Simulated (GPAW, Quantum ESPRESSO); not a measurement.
# Near-edge structure at the Mo L₃ edge of MoP (P-6m2)

What does one-electron theory with a core hole give for the Mo L₃ edge of MoP (P-6m2)?

Calculated with GPAW 26.7.0; X-ray absorption from dipole matrix elements to empty bands, plane-wave PAW PBE.

## 1. Starting point

It takes space group P-6m2 (No. 187, hexagonal). The conventional cell has a = 3.223 Å, b = 3.223 Å, c = 3.191 Å, α = 90.00°, β = 90.00°, γ = 120.00°. Mo has 6 P at 2.45 Å nearest. Nearest to P lie 6 Mo at 2.45 Å. Farther neighbours are not listed.

## 2. Ground state of the crystal

A plain self-consistent run shows whether there is a gap, which decides the set-up of the core-hole run.

File scf.py:

```python
import numpy as np
from ase import Atoms
from ase.parallel import parprint, paropen
from gpaw import GPAW, PW, FermiDirac, Mixer, MixerDif, setup_paths
from gpaw.test import gen
setup_paths.insert(0, '.')
gen('Mo', name='nch2p', xcname='PBE', corehole=(2, 1, 0), write_xml=True)
from gpaw.mpi import world
world.barrier()

atoms = Atoms('MoP',
    cell=[[3.223, 0, 0],
     [-1.6115, 2.79119988, 0],
     [0, 0, 3.191]],
    scaled_positions=[[0, 0, 0],
     [0.33333333, 0.66666667, 0.5]],
    pbc=True)
atoms.calc = calc = GPAW(legacy_gpaw=True, mode=PW(500, force_complex_dtype=True), xc='PBE', setups={0: 'nch2p'},
    kpts={'size': (9, 9, 8), 'gamma': True}, occupations=FermiDirac(0.05),
    charge=0, mixer=Mixer(0.1, 5, 50), maxiter=150,
    convergence={'density': 0.0001, 'eigenstates': 1e-6}, txt='scf.txt')
energy = atoms.get_potential_energy() + calc.get_reference_energy()
ef = calc.get_fermi_level()
out = dict(energy=energy, fermi=ef, forces=atoms.get_forces().tolist())
parprint(f'all-electron energy {energy:.4f} eV, Fermi level {ef:.4f} eV')
ev = np.array([[calc.get_eigenvalues(k, s) for k in range(len(calc.get_ibz_k_points()))] for s in range(calc.get_number_of_spins())])
out['homo'], out['lumo'], out['counts'] = ev[ev < ef].max(), ev[ev > ef].min(), sorted(set((ev < ef).sum((0, 2)).tolist()))
out['filled'] = (ev[:, 0] < ef).sum(1).tolist()
import json
with paropen('out.json', 'w') as f:
    json.dump(out, f)
```

Command:

```console
$ OMP_NUM_THREADS=1 mpirun -n 4 gpaw python scf.py
```

Numbers of over 12 decimals in the logs are rounded to 6 here.

The program printed:

```text
Input parameters:
  convergence: {density: 0.0001,
                eigenstates: 1e-06}
  kpts: {gamma: True,
         size: (9, 9, 8)}
  maxiter: 150
  mixer: {backend: pulay,
          beta: 0.1,
          method: separate,
          nmaxold: 5,
          weight: 50}
  mode: {ecut: 500.0,
         force_complex_dtype: True,
         name: pw}
  occupations: {fixmagmom: False,
                name: fermi-dirac,
                width: 0.05}
  setups: {0: nch2p}
  xc: PBE

Initialize ...

[... PAW data sets ...]

Reference energy: -119436.987399  # eV

Spin-paired calculation

[... convergence settings ...]
Symmetries present (total): 4
  [... symmetry matrices ...]

648 k-points: 9 x 9 x 8 Monkhorst-Pack grid + [0.000000,0.000000,1/16]
125 k-points in the irreducible part of the Brillouin zone
       k-points in crystal coordinates                weights
   0:     0.00000000    0.00000000    0.00000000          1/648
   1:     0.00000000    0.00000000    0.12500000          2/648
   2:     0.00000000    0.00000000    0.25000000          2/648
   3:     0.00000000    0.00000000    0.37500000          2/648
   4:     0.00000000    0.00000000    0.50000000          1/648
   5:     0.00000000    0.11111111    0.00000000          2/648
   6:     0.00000000    0.11111111    0.12500000          4/648
   7:     0.00000000    0.11111111    0.25000000          4/648
   8:     0.00000000    0.11111111    0.37500000          4/648
   9:     0.00000000    0.11111111    0.50000000          2/648
          ...
 124:     0.44444444    0.44444444    0.50000000          4/648

Wave functions: Plane wave expansion
  Cutoff energy: 500.000 eV
  Number of coefficients (min, max): 719, 744
  Pulay-stress correction: 0.000000 eV/Ang^3 (de/decut=0.000000)
  Using FFTW library
  Wavefunction extrapolation:
    Improved wavefunction reuse through dual PAW basis

Occupation numbers: Fermi-Dirac:
  width: 0.0500  # eV

Eigensolver
   Davidson(niter=2)

Densities:
  Coarse grid: 18*18*18 grid
  Fine grid: 36*36*36 grid
  Total Charge: 0.000000

Density mixing:
  Method: separate
  Backend: pulay
  Linear mixing parameter: 0.1
  old densities: 5
  Width of damping distribution: 1.1
  Damping of long wavelength oscillations: 50

[... Hamiltonian set-up ...]
Number of atoms: 2
Number of atomic orbitals: 17
Number of bands in calculation: 16
Number of valence electrons: 19
Bands to converge: occupied

... initialized

Initializing position-dependent things.

Density initialized from atomic densities
Creating initial wave functions:
  16 bands from LCAO basis set

         P

       Mo

Atomic positions and initial magnetic moments

Positions:
   0 Mo     0.000000    0.000000    0.000000    ( 0.0000,  0.0000,  0.0000)
   1 P     -0.000000    1.860800    1.595500    ( 0.0000,  0.0000,  0.0000)

Unit cell:
           periodic     x           y           z      points  spacing
  1. axis:    yes    3.223000    0.000000    0.000000    18     0.1551
  2. axis:    yes   -1.611500    2.791200    0.000000    18     0.1551
  3. axis:    yes    0.000000    0.000000    3.191000    18     0.1773

  Lengths:   3.223000   3.223000   3.191000
  Angles:   90.000000  90.000000 120.000000

Effective grid spacing dv^(1/3) = 0.1701

iter:   1   -18.970061
iter:   2   -18.517130   -0.62  -1.15
iter:   3   -18.025629   -0.84  -1.25
iter:   4   -18.030081   -1.74  -1.51
iter:   5   -17.977578   -1.64  -1.48
iter:   6   -17.953138   -2.95  -2.14
iter:   7   -17.953003   -3.45  -2.44
iter:   8   -17.952823c  -4.51  -2.96
iter:   9   -17.952802c  -5.49  -3.23
iter:  10   -17.952788c  -5.73  -3.65
iter:  11   -17.952788c  -7.47c -4.22c

Converged after 11 iterations.

Dipole moment: (-1.834004, 1.058862, -0.000000) |e|*Ang

Energy contributions relative to reference atoms: (reference = -119436.987399)

Kinetic:         -3.522972
Potential:       +0.117616
External:        +0.000000
XC:             -14.223747
Entropy (-ST):   -0.008610
Local:           -0.319380
SIC:             +0.000000
--------------------------
Free energy:    -17.957093
Extrapolated:   -17.952788

Showing only first 2 kpts
 Kpt  Band  Eigenvalues  Occupancy
  0     7      9.17256    2.00000
  0     8     11.73382    2.00000
  0     9     12.72742    0.00908
  0    10     12.72742    0.00908

  1     7      9.28837    2.00000
  1     8     11.67534    2.00000
  1     9     12.15729    1.99511
  1    10     12.15729    1.99511

Fermi level: 12.45790

No gap
No difference between direct/indirect transitions

Forces in eV/Ang:
  0 Mo    0.00000   -0.00000    0.00000
  1 P     0.00000   -0.00000    0.00000
Scalar-relativistic atomic PBE calculation for Mo (Molybdenum, Z=42)
Core hole in 2p state (2p occupation: 6.0)
750 radial gridpoints.
|------------------------------------------------|
|------------------------------------------------|
[... the atom generator's iteration count ...]

Energy contributions:
-------------------------
Kinetic:    +4170.986762
XC:          -123.440067
Potential:  -8094.899286
-------------------------
Total:      -4047.352591

state      eigenvalue         ekin         rmax
-----------------------------------------------
1s^2.0 :  -727.913409   923.883297        0.023
2s^2.0 :  -102.830121   186.951624        0.130
2p^6.0 :   -91.979552   179.937345        0.104
3s^2.0 :   -17.503128    49.305791        0.384
3p^6.0 :   -13.938035    45.590070        0.377
3d^10.0:    -8.121184    40.160970        0.323
4s^2.0 :    -2.363253    11.014222        0.989
4p^6.0 :    -1.414509     8.855203        1.072
4d^5.0 :    -0.137943     3.934393        1.383
5s^1.0 :    -0.150085     1.099519        2.948
5p^0.0 :    -0.038372     0.455888        4.116
-----------------------------------------------
(units: Bohr and Hartree)

Generating PAW setup
Kinetic energy of the core from tauc = 4155.145834655584
Cutoffs:
rc(s)=2.340
rc(p)=2.450
rc(d)=2.450
rc(vbar)=2.340
rc(comp)=2.270
rc(nct)=2.450

Kinetic energy of the core states: 4075.055618
Charge: 0.0
Core electrons: 28.0
Valence electrons: 14.0
Pseudo-core charge: 0.000407
Shape function alpha=1.941
Pseudo-electron charge 7.296005
state    eigenvalue         norm
--------------------------------
4s(2) :    -2.363253     0.496925
5s(1) :    -0.150085     0.978120
4p(6) :    -1.414509     0.335875
5p(0) :    -0.038372     0.985136
4d(5) :    -0.137943     0.661676
*d    :     0.862057
--------------------------------

Diagonalizing with gridspacing h=0.050

state   all-electron     PAW
-------------------------------
4s:      -2.363253    -2.363925
4p:      -1.414509    -1.415820
4d:      -0.137943    -0.139490
*f:                    0.064731
-------------------------------
all-electron energy -119454.9402 eV, Fermi level 12.4579 eV
```

It took 9.2 s on 4 MPI ranks of Arm Neoverse V2, shared host; peak memory 0.17 GiB; 36 s of CPU time.

The mesh shows no gap, so the system is treated as a metal and the core electron is put at the Fermi level (neutral cell).

## 3. Spectrum without a core hole, Mo atom 1

Without a hole the spectrum is the empty density of states of the right symmetry on the absorber, weighted by matrix elements. It needs only the small cell and serves as the baseline. The data set with a hole of occupation 0 only carries the core orbital.

The absorber has 6 P at 2.45 Å (trigonal prismatic, site symmetry -6m2).

File xas.py:

```python
import numpy as np
from ase import Atoms
from ase.parallel import parprint, paropen
from gpaw import GPAW, PW, FermiDirac, Mixer, MixerDif, setup_paths
from gpaw.test import gen
setup_paths.insert(0, '.')
gen('Mo', name='nch2p', xcname='PBE', corehole=(2, 1, 0), write_xml=True)
from gpaw.mpi import world
world.barrier()

atoms = Atoms('MoP',
    cell=[[3.223, 0, 0],
     [-1.6115, 2.79119988, 0],
     [0, 0, 3.191]],
    scaled_positions=[[0, 0, 0],
     [0.33333333, 0.66666667, 0.5]],
    pbc=True)
atoms.calc = calc = GPAW(legacy_gpaw=True, mode=PW(500, force_complex_dtype=True), xc='PBE', setups={0: 'nch2p'},
    kpts={'size': (12, 12, 11), 'gamma': True}, occupations=FermiDirac(0.1),
    charge=0, mixer=Mixer(0.1, 5, 50), maxiter=150,
    convergence={'density': 0.0001, 'eigenstates': 1e-6}, txt='scf.txt')
energy = atoms.get_potential_energy() + calc.get_reference_energy()
ef = calc.get_fermi_level()
out = dict(energy=energy, fermi=ef, forces=atoms.get_forces().tolist())
parprint(f'all-electron energy {energy:.4f} eV, Fermi level {ef:.4f} eV')
ev = np.array([[calc.get_eigenvalues(k, s) for k in range(len(calc.get_ibz_k_points()))] for s in range(calc.get_number_of_spins())])
out['homo'], out['lumo'], out['counts'] = ev[ev < ef].max(), ev[ev > ef].min(), sorted(set((ev < ef).sum((0, 2)).tolist()))
out['filled'] = (ev[:, 0] < ef).sum(1).tolist()

from ase.units import Ha
from gpaw.xas import dipole_matrix_elements
nb = int(calc.get_number_of_electrons() / 2) + 25
top = nb
nscf = calc.fixed_density(kpts={'size': (11, 11, 10), 'gamma': True},
    convergence={'eigenstates': 1.0}, txt='nscf.txt')
nscf.diagonalize_full_hamiltonian(nbands=nb)
cell = atoms.cell.array
ops = [cell.T @ U.T @ np.linalg.inv(cell.T) for U in nscf.wfs.kd.symmetry.op_scc]
E = np.arange(-25, 34, 0.1)
fwhm = np.interp(E, [4, 25], [1.78, 3.5])
Y, X, zero, highest = 0, 0, 1e9, 1e9
for spin in range(nscf.get_number_of_spins()):
    wfs = nscf.wfs
    A = dipole_matrix_elements(wfs.setups[0])
    eps = np.zeros((wfs.kd.nibzkpts, nb))
    d = np.zeros((3, A.shape[1], wfs.kd.nibzkpts, nb), complex)
    for kpt in wfs.kpt_u:
        if kpt.s == spin and 0 in kpt.P_ani:
            eps[kpt.k] = kpt.eps_n * Ha
            d[:, :, kpt.k] = (kpt.weight * wfs.nspins / 2) ** 0.5 * np.inner(A, kpt.P_ani[0])
    world.sum(eps)
    world.sum(d)
    T = np.einsum('amkn,bmkn->abkn', d, d.conj()).real
    T = sum(np.einsum('ai,ijkn,bj->abkn', R, T, R) for R in ops) / len(ops)
    empty = eps > ef
    zero, highest = min(zero, eps[empty].min()), min(highest, eps[:, top - 1].min())
    lines = [(eps, T, empty)] if spin == 0 else lines + [(eps, T, empty)]
for eps, T, empty in lines:
    f = np.einsum('aakn->akn', T).reshape(3, -1)
    x = eps.ravel() - zero
    w = np.interp(x, E, fwhm) / 2.35482
    g = np.exp(-0.5 * ((E[:, None] - x) / w) ** 2) / (w * (2 * np.pi) ** 0.5)
    Y = Y + (f * empty.ravel()) @ g.T
    X = X + (f * ~empty.ravel()) @ g.T
out.update(E=E.round(2).tolist(), xas=Y.tolist(), xes=X.tolist(), zero=zero, valid=highest - zero, nk=len(eps), nb=nb)
for i in range(0, len(E), 10):
    parprint(f'{E[i]:7.2f}', *(f'{v:10.3e}' for v in Y[:, i]))
import json
with paropen('out.json', 'w') as f:
    json.dump(out, f)
```

Command:

```console
$ OMP_NUM_THREADS=1 mpirun -n 4 gpaw python xas.py
```

The program printed:

```text
Input parameters:
  convergence: {density: 0.0001,
                eigenstates: 1e-06}
  kpts: {gamma: True,
         size: (12, 12, 11)}
  maxiter: 150
  mixer: {backend: pulay,
          beta: 0.1,
          method: separate,
          nmaxold: 5,
          weight: 50}
  mode: {ecut: 500.0,
         force_complex_dtype: True,
         name: pw}
  occupations: {fixmagmom: False,
                name: fermi-dirac,
[...]
*d    :     0.862057
--------------------------------

Diagonalizing with gridspacing h=0.050

state   all-electron     PAW
-------------------------------
4s:      -2.363253    -2.363925
4p:      -1.414509    -1.415820
4d:      -0.137943    -0.139490
*f:                    0.064731
-------------------------------
all-electron energy -119454.9406 eV, Fermi level 12.4532 eV
[...]
32.00  7.221e-06  7.221e-06  7.315e-06
  33.00  6.506e-06  6.506e-06  6.453e-06
[key lines of the parts left out:]
Converged after 11 iterations.
Dipole moment: (-1.833276, 1.058443, -0.000000) |e|*Ang
Free energy:    -17.967494
Fermi level: 12.45323
```

Elapsed: 72 s, on 4 MPI ranks; peak memory 0.3 GiB.

The Mo L₃ spectrum, Mo atom 1, no core hole (energy from the lowest empty level; intensity scaled to a mean of 1 over the first 20 eV; polarised curves are means over the symmetry-equivalent atoms):

| E (eV) | isotropic | ε ⊥ c | ε ∥ c |
| --- | --- | --- | --- |
| -2.0 | 0.01 | 0.01 | 0.00 |
| -1.0 | 0.14 | 0.16 | 0.09 |
| 0.0 | 0.91 | 0.99 | 0.75 |
| 1.0 | 2.50 | 2.46 | 2.56 |
| 2.0 | 2.97 | 2.88 | 3.16 |
| 3.0 | 2.24 | 2.17 | 2.37 |
| 4.0 | 1.68 | 1.63 | 1.79 |
| 5.0 | 1.22 | 1.17 | 1.31 |
| 6.0 | 0.84 | 0.79 | 0.93 |
| 7.0 | 0.64 | 0.65 | 0.63 |
| 8.0 | 0.66 | 0.71 | 0.57 |
| 9.0 | 0.75 | 0.80 | 0.65 |
| 10.0 | 0.80 | 0.81 | 0.78 |
| 11.0 | 0.81 | 0.78 | 0.86 |
| 12.0 | 0.70 | 0.67 | 0.75 |
| 13.0 | 0.55 | 0.55 | 0.57 |
| 14.0 | 0.53 | 0.53 | 0.51 |
| 15.0 | 0.57 | 0.57 | 0.55 |
| 16.0 | 0.53 | 0.53 | 0.53 |
| 17.0 | 0.43 | 0.42 | 0.44 |
| 18.0 | 0.37 | 0.37 | 0.39 |
| 19.0 | 0.39 | 0.39 | 0.39 |
| 20.0 | 0.44 | 0.46 | 0.42 |
| 21.0 | 0.52 | 0.53 | 0.48 |
| 22.0 | 0.53 | 0.55 | 0.50 |
| 23.0 | 0.48 | 0.49 | 0.46 |
| 24.0 | 0.41 | 0.42 | 0.41 |
| 25.0 | 0.38 | 0.38 | 0.38 |
| 26.0 | 0.37 | 0.37 | 0.37 |
| 27.0 | 0.38 | 0.38 | 0.38 |
| 28.0 | 0.41 | 0.41 | 0.41 |
| 29.0 | 0.46 | 0.46 | 0.46 |
| 30.0 | 0.49 | 0.49 | 0.49 |
| 31.0 | 0.48 | 0.48 | 0.49 |
| 32.0 | 0.45 | 0.44 | 0.45 |

Main maxima below 30 eV (height): 1.8 eV (3.05), 10.6 eV (0.81) and 21.8 eV (0.54). At an L edge the dipole rule selects empty d (and weakly s) states on the absorber, and the strong line at the onset measures the empty part of its d band.

The same matrix elements for filled bands give the Mo L₃ emission of Mo atom 1 (ground-state approximation; energy from the lowest empty level, largest value 1):

| E (eV) | emission |
| --- | --- |
| -24.00 | 0.00 |
| -23.25 | 0.00 |
| -22.50 | 0.00 |
| -21.75 | 0.00 |
| -21.00 | 0.00 |
| -20.25 | 0.00 |
| -19.50 | 0.00 |
| -18.75 | 0.00 |
| -18.00 | 0.00 |
| -17.25 | 0.00 |
| -16.50 | 0.00 |
| -15.75 | 0.00 |
| -15.00 | 0.00 |
| -14.25 | 0.00 |
| -13.50 | 0.01 |
| -12.75 | 0.01 |
| -12.00 | 0.03 |
| -11.25 | 0.05 |
| -10.50 | 0.03 |
| -9.75 | 0.01 |
| -9.00 | 0.00 |
| -8.25 | 0.02 |
| -7.50 | 0.08 |
| -6.75 | 0.19 |
| -6.00 | 0.29 |
| -5.25 | 0.39 |
| -4.50 | 0.58 |
| -3.75 | 0.75 |
| -3.00 | 0.86 |
| -2.25 | 0.98 |
| -1.50 | 0.96 |
| -0.75 | 0.77 |
| 0.00 | 0.47 |
| 0.75 | 0.15 |
| 1.50 | 0.02 |
| 2.25 | 0.00 |
| 3.00 | 0.00 |

Emission maxima: -2.0 eV (1.00).

## 4. Reference energy of the supercell

The photon energy needs a difference of total energies, so the cell and mesh of the coming hole run are first run without a hole.

Changes to scf.py since step 2:

```diff
@@ -10,11 +10,21 @@
 
-atoms = Atoms('MoP',
-    cell=[[3.223, 0, 0],
-     [-1.6115, 2.79119988, 0],
-     [0, 0, 3.191]],
+atoms = Atoms('Mo6P6',
+    cell=[[-4.8345, 2.79119988, 0],
+     [-4.8345, -2.79119988, 0],
+     [0, 0, 6.382]],
     scaled_positions=[[0, 0, 0],
-     [0.33333333, 0.66666667, 0.5]],
+     [0.33333333, 0.33333333, 0],
+     [0, 0, 0.5],
+     [0.66666667, 0.66666667, 0],
+     [0.33333333, 0.33333333, 0.5],
+     [0.66666667, 0.66666667, 0.5],
+     [0.33333333, 0.66666667, 0.25],
+     [0.66666667, 0, 0.25],
+     [0.33333333, 0.66666667, 0.75],
+     [0, 0.33333333, 0.25],
+     [0.66666667, 0, 0.75],
+     [0, 0.33333333, 0.75]],
     pbc=True)
 atoms.calc = calc = GPAW(legacy_gpaw=True, mode=PW(500, force_complex_dtype=True), xc='PBE', setups={0: 'nch2p'},
-    kpts={'size': (9, 9, 8), 'gamma': True}, occupations=FermiDirac(0.05),
+    kpts={'size': (5, 5, 4), 'gamma': True}, occupations=FermiDirac(0.1),
     charge=0, mixer=Mixer(0.1, 5, 50), maxiter=150,
```

Command:

```console
$ OMP_NUM_THREADS=1 mpirun -n 4 gpaw python scf.py
```

The program printed:

```text
Input parameters:
  convergence: {density: 0.0001,
                eigenstates: 1e-06}
  kpts: {gamma: True,
         size: (5, 5, 4)}
  maxiter: 150
  mixer: {backend: pulay,
          beta: 0.1,
          method: separate,
          nmaxold: 5,
          weight: 50}
  mode: {ecut: 500.0,
         force_complex_dtype: True,
         name: pw}
  occupations: {fixmagmom: False,
                name: fermi-dirac,
[...]
5s(1) :    -0.150085     0.978120
4p(6) :    -1.414509     0.335875
5p(0) :    -0.038372     0.985136
4d(5) :    -0.137943     0.661676
*d    :     0.862057
--------------------------------

Diagonalizing with gridspacing h=0.050

state   all-electron     PAW
-------------------------------
4s:      -2.363253    -2.363925
4p:      -1.414509    -1.415820
4d:      -0.137943    -0.139490
*f:                    0.064731
-------------------------------
all-electron energy -716729.6536 eV, Fermi level 12.4522 eV
[key lines of the parts left out:]
Converged after 23 iterations.
Dipole moment: (-0.000000, -0.000000, -0.000000) |e|*Ang
Free energy:   -107.821710
Fermi level: 12.45225
```

Run time: 86 s. Hardware: 4 MPI ranks; peak memory 0.32 GiB; 5.7 min of CPU time.

Reference energy: -716729.654 eV with the cores included.

[end of part 1 of 2]

[Banner, clock and machine lines of the logs are left out without a mark of their own.]

[Logs are printed without paths, hosts, clocks, repeated set-up lines and the standing remarks that a program may print on its own settings, such as how far it seeks lower states.]

[Hosts, paths, dates, database ids (printed as entryN), source tags and the programs' standing remarks are cut or masked in the printed files.]

[Lists of maxima count a maximum above −3 eV only where it reaches 4 % of the highest in the window and stands out from its surroundings by 2 % of it (1.5 % where it reaches 55 %); shoulders and weaker maxima are passed over, and of the rest the first, up to two pre-edge ones and the few strongest are named.]

[This study's Quantum ESPRESSO runs used version 7.5.]
